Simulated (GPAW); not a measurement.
# KAgF3 (Cmmm): the Ag L₃ absorption edge, part 2 of 2

Aim: the dependence of the Ag L₃ near-edge features of KAgF3 (Cmmm) on volume.

GPAW 26.7.0; X-ray absorption from dipole matrix elements to empty bands, plane-wave PAW PBE.

So far. Step 6 (Spectrum with XCH, Ag atom 1): The scaled spectrum changes by 5 % r.m.s. The highest intensity below 24 eV stays at 17.6 eV. Step 8 (Spectrum with XCH, Ag atom 1): Against the first run the r.m.s. difference is 5 %. The highest intensity below 24 eV goes from 17.6 eV (2.81) to 17.4 eV (2.83).

## (10) Spectrum with XCH, Ag atom 1

Changed against the first core-hole run: volume scale from 1 to 1.09.

Contents of xas.py:

```python
import numpy as np
from ase import Atoms
from ase.parallel import parprint, paropen
from gpaw import GPAW, PW, FermiDirac, Mixer, MixerDif, setup_paths
from gpaw.test import gen
setup_paths.insert(0, '.')
gen('Ag', name='fch2p', xcname='PBE', corehole=(2, 1, 1), write_xml=True)
from gpaw.mpi import world
world.barrier()

atoms = Atoms('Ag2K2F6',
    cell=[[3.18313765, -3.22636163, 4.27094124],
     [3.18313765, 3.22636163, 4.27094124],
     [-3.18313765, -3.22636163, 4.27094124]],
    scaled_positions=[[0.5, 0, 0.5],
     [0.5, 0.5, 0],
     [0, 0.25, 0.25],
     [0, 0.75, 0.75],
     [0.5, 0.25, 0.75],
     [0.5, 0.75, 0.25],
     [0, 0.25, 0.75],
     [0, 0.75, 0.25],
     [0.5, 0.75, 0.75],
     [0.5, 0.25, 0.25]],
    pbc=True)
atoms.calc = calc = GPAW(legacy_gpaw=True, mode=PW(500), xc='PBE', setups={0: 'fch2p'},
    kpts={'size': (4, 4, 4), 'gamma': True}, occupations=FermiDirac(0.1),
    charge=-1, mixer=Mixer(0.1, 5, 50), maxiter=150,
    convergence={'density': 0.0001}, txt='scf.txt')
energy = atoms.get_potential_energy() + calc.get_reference_energy()
ef = calc.get_fermi_level()
out = dict(energy=energy, fermi=ef, forces=atoms.get_forces().tolist())
parprint(f'all-electron energy {energy:.4f} eV, Fermi level {ef:.4f} eV')
ev = np.array([[calc.get_eigenvalues(k, s) for k in range(len(calc.get_ibz_k_points()))] for s in range(calc.get_number_of_spins())])
out['homo'], out['lumo'], out['counts'] = ev[ev < ef].max(), ev[ev > ef].min(), sorted(set((ev < ef).sum((0, 2)).tolist()))
out['filled'] = (ev[:, 0] < ef).sum(1).tolist()

from ase.units import Ha
from gpaw.xas import dipole_matrix_elements
nb = int(calc.get_number_of_electrons() / 2) + 107
top, nb = nb, nb + 8 + nb // 12
nscf = calc.fixed_density(kpts={'size': (4, 4, 4), 'gamma': True}, nbands=nb,
    convergence={'bands': top, 'eigenstates': 1e-5}, maxiter=60, txt='nscf.txt')
cell = atoms.cell.array
ops = [cell.T @ U.T @ np.linalg.inv(cell.T) for U in nscf.wfs.kd.symmetry.op_scc]
E = np.arange(-6, 34, 0.1)
fwhm = np.interp(E, [4, 25], [2.4, 3.5])
Y, X, zero, highest = 0, 0, 1e9, 1e9
for spin in range(nscf.get_number_of_spins()):
    wfs = nscf.wfs
    A = dipole_matrix_elements(wfs.setups[0])
    eps = np.zeros((wfs.kd.nibzkpts, nb))
    d = np.zeros((3, A.shape[1], wfs.kd.nibzkpts, nb), complex)
    for kpt in wfs.kpt_u:
        if kpt.s == spin and 0 in kpt.P_ani:
            eps[kpt.k] = kpt.eps_n * Ha
            d[:, :, kpt.k] = (kpt.weight * wfs.nspins / 2) ** 0.5 * np.inner(A, kpt.P_ani[0])
    world.sum(eps)
    world.sum(d)
    T = np.einsum('amkn,bmkn->abkn', d, d.conj()).real
    T = sum(np.einsum('ai,ijkn,bj->abkn', R, T, R) for R in ops) / len(ops)
    empty = eps > ef
    zero, highest = min(zero, eps[empty].min()), min(highest, eps[:, top - 1].min())
    lines = [(eps, T, empty)] if spin == 0 else lines + [(eps, T, empty)]
for eps, T, empty in lines:
    f = np.einsum('aakn->akn', T).reshape(3, -1)
    x = eps.ravel() - zero
    w = np.interp(x, E, fwhm) / 2.35482
    g = np.exp(-0.5 * ((E[:, None] - x) / w) ** 2) / (w * (2 * np.pi) ** 0.5)
    Y = Y + (f * empty.ravel()) @ g.T
    X = X + (f * ~empty.ravel()) @ g.T
out.update(E=E.round(2).tolist(), xas=Y.tolist(), xes=X.tolist(), zero=zero, valid=highest - zero, nk=len(eps), nb=nb)
for i in range(0, len(E), 10):
    parprint(f'{E[i]:7.2f}', *(f'{v:10.3e}' for v in Y[:, i]))
import json
with paropen('out.json', 'w') as f:
    json.dump(out, f)
```

Launch:

```bash
> OMP_NUM_THREADS=1 mpirun -n 2 gpaw python xas.py
```

Elapsed: 4.6 min, on 2 MPI ranks of Arm Neoverse V1, shared host; peak memory 0.52 GiB; 9.2 min of CPU time.

| E (eV) | first run | this run |
| --- | --- | --- |
| -2.0 | 0.10 | 0.09 |
| -1.0 | 0.45 | 0.40 |
| 0.0 | 0.79 | 0.70 |
| 1.0 | 0.55 | 0.48 |
| 2.0 | 0.17 | 0.16 |
| 3.0 | 0.11 | 0.13 |
| 4.0 | 0.22 | 0.27 |
| 5.0 | 0.33 | 0.37 |
| 6.0 | 0.37 | 0.37 |
| 7.0 | 0.40 | 0.37 |
| 8.0 | 0.57 | 0.52 |
| 9.0 | 0.76 | 0.70 |
| 10.0 | 0.76 | 0.74 |
| 11.0 | 0.71 | 0.71 |
| 12.0 | 0.82 | 0.81 |
| 13.0 | 0.96 | 0.91 |
| 14.0 | 1.04 | 1.01 |
| 15.0 | 1.32 | 1.39 |
| 16.0 | 2.00 | 2.18 |
| 17.0 | 2.68 | 2.82 |
| 18.0 | 2.74 | 2.72 |
| 19.0 | 2.24 | 2.16 |
| 20.0 | 1.73 | 1.70 |
| 21.0 | 1.46 | 1.52 |
| 22.0 | 1.40 | 1.59 |
| 23.0 | 1.52 | 1.85 |
| 24.0 | 1.80 | 2.22 |
| 25.0 | 2.15 | 2.58 |
| 26.0 | 2.45 | 2.89 |
| 27.0 | 2.71 | 3.25 |
| 28.0 | 3.02 | 3.64 |
| 29.0 | 3.39 | 3.91 |
| 30.0 | 3.70 | 3.92 |
| 31.0 | 3.81 | 3.55 |
| 32.0 | 3.60 | 2.87 |

Against the first run the r.m.s. difference is 14 %. The highest intensity below 24 eV goes from 17.6 eV (2.81) to 17.4 eV (2.87).

The photon energy of the zero moves by -0.17 eV.

## (11) The volumes side by side

| volume | nearest distance (Å) | shift of the zero (eV) | maximum 1 (eV above own zero) | maximum 2 (eV above own zero) |
| --- | --- | --- | --- | --- |
| 0.97 | 2.054 | +0.07 | 0.2 | 17.6 |
| 1 | 2.075 | +0.00 | 0.2 | 17.6 |
| 1.03 | 2.096 | -0.06 | 0.2 | 17.4 |
| 1.09 | 2.135 | -0.17 | 0.0 | 17.4 |

The curves, each shifted by its zero's change so that they share one photon-energy axis, counted from the zero at V × 1:

| E (eV) | V × 0.97 | V × 1 | V × 1.03 | V × 1.09 |
| --- | --- | --- | --- | --- |
| -2.0 | 0.09 | 0.10 | 0.11 | 0.12 |
| -1.0 | 0.43 | 0.45 | 0.46 | 0.47 |
| 0.0 | 0.81 | 0.79 | 0.76 | 0.69 |
| 1.0 | 0.60 | 0.55 | 0.50 | 0.41 |
| 2.0 | 0.20 | 0.17 | 0.16 | 0.13 |
| 3.0 | 0.11 | 0.11 | 0.12 | 0.15 |
| 4.0 | 0.20 | 0.22 | 0.24 | 0.29 |
| 5.0 | 0.31 | 0.33 | 0.35 | 0.37 |
| 6.0 | 0.36 | 0.37 | 0.37 | 0.36 |
| 7.0 | 0.40 | 0.40 | 0.40 | 0.39 |
| 8.0 | 0.57 | 0.57 | 0.56 | 0.55 |
| 9.0 | 0.77 | 0.76 | 0.75 | 0.72 |
| 10.0 | 0.77 | 0.76 | 0.75 | 0.73 |
| 11.0 | 0.71 | 0.71 | 0.72 | 0.72 |
| 12.0 | 0.82 | 0.82 | 0.83 | 0.83 |
| 13.0 | 0.97 | 0.96 | 0.95 | 0.92 |
| 14.0 | 1.05 | 1.04 | 1.04 | 1.05 |
| 15.0 | 1.28 | 1.32 | 1.37 | 1.51 |
| 16.0 | 1.89 | 2.00 | 2.11 | 2.33 |
| 17.0 | 2.60 | 2.68 | 2.75 | 2.86 |
| 18.0 | 2.75 | 2.74 | 2.71 | 2.63 |
| 19.0 | 2.30 | 2.24 | 2.18 | 2.06 |
| 20.0 | 1.77 | 1.73 | 1.70 | 1.65 |
| 21.0 | 1.46 | 1.46 | 1.47 | 1.52 |
| 22.0 | 1.35 | 1.40 | 1.46 | 1.62 |
| 23.0 | 1.42 | 1.52 | 1.64 | 1.91 |
| 24.0 | 1.65 | 1.80 | 1.96 | 2.28 |
| 25.0 | 1.98 | 2.15 | 2.31 | 2.63 |
| 26.0 | 2.29 | 2.45 | 2.61 | 2.95 |
| 27.0 | 2.53 | 2.71 | 2.90 | 3.32 |
| 28.0 | 2.79 | 3.02 | 3.26 | 3.70 |
| 29.0 | 3.14 | 3.39 | 3.62 | 3.94 |
| 30.0 | 3.49 | 3.70 | 3.85 | 3.89 |
| 31.0 | 3.71 | 3.81 | 3.80 | 3.45 |
| 32.0 | 3.70 | 3.60 | 3.37 | 2.75 |

## (12) What came out

| Quantity | Value |
| --- | --- |
| absorber and edge | Ag L₃, atom 1 of the ground-state input (counted from 1) |
| surroundings | 2 F at 2.08 Å and 4 F at 2.20 Å (distorted octahedral, site symmetry mmm) |
| highest intensity below 24 eV | 17.6 eV above the zero, height 2.81 |

In words: From V × 0.97 to V × 1.09 the nearest distance grows by 0.081 Å and the zero moves by -0.24 eV. Above their own zero, the maxima move from 0.2 to 0.0 eV and from 17.6 to 17.4 eV. The Ag L₃ edge of atom 1, with 2 F at 2.08 Å and 4 F at 2.20 Å (distorted octahedral, site symmetry mmm), has its highest intensity of the first 24 eV at 17.6 eV above the zero, 2.8 times the mean level of the first 20 eV (Gaussian full width 2.4 eV up to 4 eV, rising linearly to 3.5 eV at 25 eV). At the Ag L₃ edge of atom 1 polarisation matters most near 0.2 eV, where the curves differ by 0.7 on this scale. Only the L₃ part is meant: spin–orbit coupling of the core level isn't computed and the L₂ copy isn't added. The script folds with a Gaussian, whereas the core hole's own line is a Lorentzian, so the onset is too steep and the first peak too high. The primitive cell holds an odd number of electrons, so a spin-paired run has to come out metallic; that is right for a metal, but some such compounds are magnetic or distorted insulators. The holes are only 6.1 Å apart, so the shape is probably not converged with cell size; no larger cell was run here. The mesh is coarse (0.36 Å⁻¹ between points), so small maxima may be mesh ripples. Lifetime broadening is put in by hand, and intensities beyond about 20 eV depend on it and on the partial waves. The structure is a published determination, not relaxed.

[Logs are printed without paths, hosts, clocks, repeated set-up lines and the standing remarks that a program may print on its own settings, such as how far it seeks lower states.]

[Hosts, paths, dates, database ids (printed as entryN), source tags and the programs' standing remarks are cut or masked in the printed files.]

[Lists of maxima count a maximum above −3 eV only where it reaches 4 % of the highest in the window and stands out from its surroundings by 2 % of it (1.5 % where it reaches 55 %); shoulders and weaker maxima are passed over, and of the rest the first, up to two pre-edge ones and the few strongest are named.]
